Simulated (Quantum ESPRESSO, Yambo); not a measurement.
# CsI (Pm-3m): Bethe-Salpeter spectra with Yambo, part 4 of 4

Wanted: excitons and ε₂ of CsI (Pm-3m).

Quantum ESPRESSO 7.5 and Yambo 5.3.0; PBE and many-body steps on it, plane waves. Known limits of the many-body steps: not at the basis limit; no spin-orbit coupling; bindings not settled in the k mesh.

So far. Step 16 (Triplet (no exchange term)): The lowest triplet lies at 5.300 eV; without spin-orbit coupling triplets are dark, so no spectrum is read. Step 17 (Empty states on the mesh, 10×10×10 mesh, 39 bands): On this mesh the gap is 3.887 eV.

### 19. k mesh (10×10×10)

This step: Bethe-Salpeter equation on PBE with a scissors shift, plane waves, norm-conserving pseudopotentials.

Contents of bse12.in:

```
optics
bss
bse
em1s
dipoles
rim_cut
RandQpts= 1000000
RandGvec= 1 RL
Chimod= "HARTREE"
BSKmod= "SEX"
BSEmod= "resonant"
BSSmod= "d"
BSENGexx= 20 Ry
BSENGBlk= 4 Ry
% BSEQptR
 1 | 1 |
%
% BSEBands
 16 | 19 |
%
% BEnRange
 0 | 8 | eV
%
% BDmRange
 0.1 | 0.1 | eV
%
BEnSteps= 161
% BLongDir
 1 | 0 | 0 |
%
% BndsRnXs
 10 | 39 |
%
NGsBlkXs= 4 Ry
% LongDrXs
 1 | 1 | 1 |
%
% KfnQP_E
 1.777 | 1.0 | 1.0 |
%
WRbsWF
FFTGvecs= 34 Ry
```

Started as:

```bash
OMP_NUM_THREADS=1 mpirun -n 4 yambo -F bse12.in -J bse12 -C bse12 > bse12.log
```

Log:

```text
 Yambo, version 5.3.0

 [02] CORE Variables Setup
 =========================

  [... cell, symmetries and grids as in the set-up ...]

  [02.05] Energies & Occupations
  ==============================

  [X] === General ===
  [X] Electronic Temperature                        :  0.000000  0.000000 [eV K]
  [X] Bosonic    Temperature                        :  0.000000  0.000000 [eV K]
  [X] Finite Temperature mode                       : no
  [X] El. density                                   :  0.35700E+24 [cm-3]
[...]
[08.01.04] Independent Particles properties @q1
   ===============================================

   ==========================================================

   [BSE] Exchange components :  1021
   [BSE] Correlation components :    93   365

    [08.01.05.01] Screened interaction header I/O
    =============================================

    [08.01.05.02] Main kernel loop
    ==============================

    [08.01.05.03] Wave-Function Phases
    ==================================

    [BSE] WF phases found       :  55.33854 [o/o]

   [08.01.06] BSE solver(s) @q1
   ============================

   [08.01.07] Diago Solver @q1
   ===========================

 [11] Game Over & Game summary
```

Numbers from this step:

- transitions in the window: 4000
- direct gap of the transition levels: 5.750 eV
- lowest state: 5.432 eV
- first strong exciton (over a fiftieth of the strongest listed): 5.432 eV
- binding of the lowest state below the direct gap: 0.3183 eV
- Coulomb term of one mesh cell: 0.2947 eV

The binding is 1.1 times the screened Coulomb term of one mesh cell (0.29 eV), so it is not shown settled.

The lowest state lies at 5.432 eV, 0.318 eV under the direct gap.

The window of bands is narrower than in the first exciton run, so this row is not like for like with it.

The program warns that the window of bands cuts a degenerate level, which breaks the symmetry of states and spectrum.

### 20. Triplet (no exchange term)

bse13.in, as its differences from bse12.in of step 19:

```diff
@@ -12,3 +12,3 @@
 BSSmod= "d"
-BSENGexx= 20 Ry
+BSENGexx= 1 RL
 BSENGBlk= 4 Ry
```

Started as:

```bash
OMP_NUM_THREADS=1 mpirun -n 4 yambo -F bse13.in -J bse13,bse12_W -C bse13 > bse13.log
```

Log:

```text
 Yambo, version 5.3.0

 [02] CORE Variables Setup
 =========================

  [... cell, symmetries and grids as in the set-up ...]

  [02.05] Energies & Occupations
  ==============================

  [X] === General ===
  [X] Electronic Temperature                        :  0.000000  0.000000 [eV K]
  [X] Bosonic    Temperature                        :  0.000000  0.000000 [eV K]
  [X] Finite Temperature mode                       : no
  [X] El. density                                   :  0.35700E+24 [cm-3]
[...]
[06] Dipoles
 ============

  [06.01] Setup: observables and procedures
  =========================================

  [WARNING] [r,Vnl^pseudo] included in position and velocity dipoles.

  [WARNING] In case H contains other non local terms, these are neglected

 [07] Static Dielectric Matrix
 =============================

    [08.01.05.02] Main kernel loop
    ==============================

    [08.01.05.03] Wave-Function Phases
    ==================================

    [BSE] WF phases found       :  55.33854 [o/o]

   [08.01.06] BSE solver(s) @q1
   ============================

   [08.01.07] Diago Solver @q1
   ===========================

 [11] Game Over & Game summary
```

The lowest triplet lies at 5.410 eV; without spin-orbit coupling triplets are dark, so no spectrum is read.

The program warns that the window of bands cuts a degenerate level, which breaks the symmetry of states and spectrum.

### 21. Spectrum in a wider window

Contents of bse14.in:

```
optics
bss
bse
em1s
dipoles
rim_cut
RandQpts= 1000000
RandGvec= 1 RL
Chimod= "HARTREE"
BSKmod= "SEX"
BSEmod= "resonant"
BSSmod= "h"
BSENGexx= 20 Ry
BSENGBlk= 4 Ry
% BSEQptR
 1 | 1 |
%
% BSEBands
 15 | 24 |
%
% BEnRange
 0 | 11 | eV
%
% BDmRange
 0.1 | 0.1 | eV
%
BEnSteps= 111
% BLongDir
 1 | 0 | 0 |
%
% BndsRnXs
 10 | 39 |
%
NGsBlkXs= 4 Ry
% LongDrXs
 1 | 1 | 1 |
%
% KfnQP_E
 1.777 | 1.0 | 1.0 |
%
BSHayTrs= -0.02
FFTGvecs= 34 Ry
```

Started as:

```bash
OMP_NUM_THREADS=1 mpirun -n 4 yambo -F bse14.in -J bse14,bse12_W -C bse14 > bse14.log
```

Log:

```text
 Yambo, version 5.3.0

 [02] CORE Variables Setup
 =========================

  [... cell, symmetries and grids as in the set-up ...]

  [02.05] Energies & Occupations
  ==============================

  [X] === General ===
  [X] Electronic Temperature                        :  0.000000  0.000000 [eV K]
  [X] Bosonic    Temperature                        :  0.000000  0.000000 [eV K]
  [X] Finite Temperature mode                       : no
  [X] El. density                                   :  0.35700E+24 [cm-3]
[...]
============================

   [08.01.07] Haydock Solver in the optics basis @q1 using the hermitian scheme
   ============================================================================

   Accuracy (requested)      : -0.020000 [o/o]

   [WARNING] [EPS_extend] Possible inaccuracy in the EPS prolungation

   [WARNING] [EPS_extend] Possible inaccuracy in the EPS prolungation

   [WARNING] [EPS_extend] Possible inaccuracy in the EPS prolungation

[...]
[WARNING] [EPS_extend] Possible inaccuracy in the EPS prolungation

   [WARNING] [EPS_extend] Possible inaccuracy in the EPS prolungation
   Iterations                :   83

 [11] Game Over & Game summary
```

Numbers from this step:

- transitions in the window: 21000
- direct gap of the transition levels: 5.750 eV

The program warns that the window of bands cuts a degenerate level, which breaks the symmetry of states and spectrum.

### 22. The runs together

```tsv
run	mesh	transitions	broadening (eV)	direct gap (eV)	lowest state (eV)	binding (eV)	mesh cell's term (eV)	tallest peak (eV)	height
excitons	4×4×4	1152	0.1	5.750	5.063	0.687	0.725	5.80	10.0
triplet (no exchange term)	4×4×4	1152	0.1	5.750	5.012	0.738	0.725	-	-
k mesh (6×6×6)	6×6×6	3240	0.1	5.750	5.248	0.502	0.490	5.70	8.11
triplet (no exchange term)	6×6×6	3240	0.1	5.750	5.197	0.553	0.490	-	-
k mesh (8×8×8)	8×8×8	3072	0.1	5.750	5.338	0.411	0.368	5.60	6.64
triplet (no exchange term)	8×8×8	3072	0.1	5.750	5.300	0.450	0.368	-	-
k mesh (10×10×10)	10×10×10	4000	0.1	5.750	5.432	0.318	0.295	6.10	6.05
triplet (no exchange term)	10×10×10	4000	0.1	5.750	5.410	0.340	0.295	-	-
spectrum in a wider window	10×10×10	21000	0.1	5.750	-	-	-	5.40	8.42
```

### 23. What came out

```yaml
excitons: lowest state 5.063 eV (not settled in the k mesh)
triplet_no_exchange_term: lowest state 5.012 eV (not settled in the k mesh)
k_mesh_6x6x6: lowest state 5.248 eV (not settled in the k mesh)
triplet_no_exchange_term: lowest state 5.197 eV (not settled in the k mesh)
k_mesh_8x8x8: lowest state 5.338 eV (not settled in the k mesh)
triplet_no_exchange_term: lowest state 5.300 eV (not settled in the k mesh)
k_mesh_10x10x10: lowest state 5.432 eV (not settled in the k mesh)
triplet_no_exchange_term: lowest state 5.410 eV (not settled in the k mesh)
spectrum_in_a_wider_window: tallest peak 5.4 eV
```

What this shows: On the 4×4×4 mesh the lowest exciton lies at 5.063 eV, 0.687 eV below the direct gap; one cell of the mesh carries a screened Coulomb term of 0.73 eV, so this binding is not shown settled. Triplet (no exchange term), against «excitons (4×4×4)»: the lowest state moves by −0.051 eV (keys changed: BSENGexx). Triplets are dark. k mesh (6×6×6), against «excitons (4×4×4)»: the lowest state moves by +0.185 eV (keys changed: BSEBands, the mesh and the band window). Triplet (no exchange term), against «k mesh (6×6×6)»: the lowest state moves by −0.051 eV (keys changed: BSENGexx). Triplets are dark. k mesh (8×8×8), against «k mesh (6×6×6)»: the lowest state moves by +0.091 eV (keys changed: BSEBands, the mesh and the band window). Triplet (no exchange term), against «k mesh (8×8×8)»: the lowest state moves by −0.039 eV (keys changed: BSENGexx). Triplets are dark. k mesh (10×10×10), against «k mesh (8×8×8)»: the lowest state moves by +0.093 eV (keys changed: BSEBands, the mesh and the band window). Triplet (no exchange term), against «k mesh (10×10×10)»: the lowest state moves by −0.021 eV (keys changed: BSENGexx). Triplets are dark. Spectrum in a wider window, against «k mesh (10×10×10)»: the tallest peak goes from 6.10 eV to 5.40 eV (keys changed: BSEBands, BSSmod, BEnRange, BSHayTrs, BEnSteps and the band window). A rigid shift treats all transitions alike. In the G0W0 table the openings from the upper filled bands to the empty bands at the same k run from +1.78 to +2.09 eV (median +1.84), where the shift is +1.78 eV, so peaks stand off by such differences. Lines within a few meV of each other can be one level split by numerical noise, or distinct levels. Screening is static and electronic alone, and only transitions inside the band window count. The many-body steps are scalar-relativistic: spin-orbit coupling is not in them.

[Paths, hosts, dates, memory and timing lines, banners, echoed tables and standing remarks are left out of the program output.]

[Logs are printed without paths, hosts, clocks, repeated set-up lines and the standing remarks that a program may print on its own settings, such as how far it seeks lower states.]

[Runs of the session that timed out or met a known fault of the program may be left out.]

[Hosts, paths, dates, database ids (printed as entryN), source tags and the programs' standing remarks are cut or masked in the printed files.]
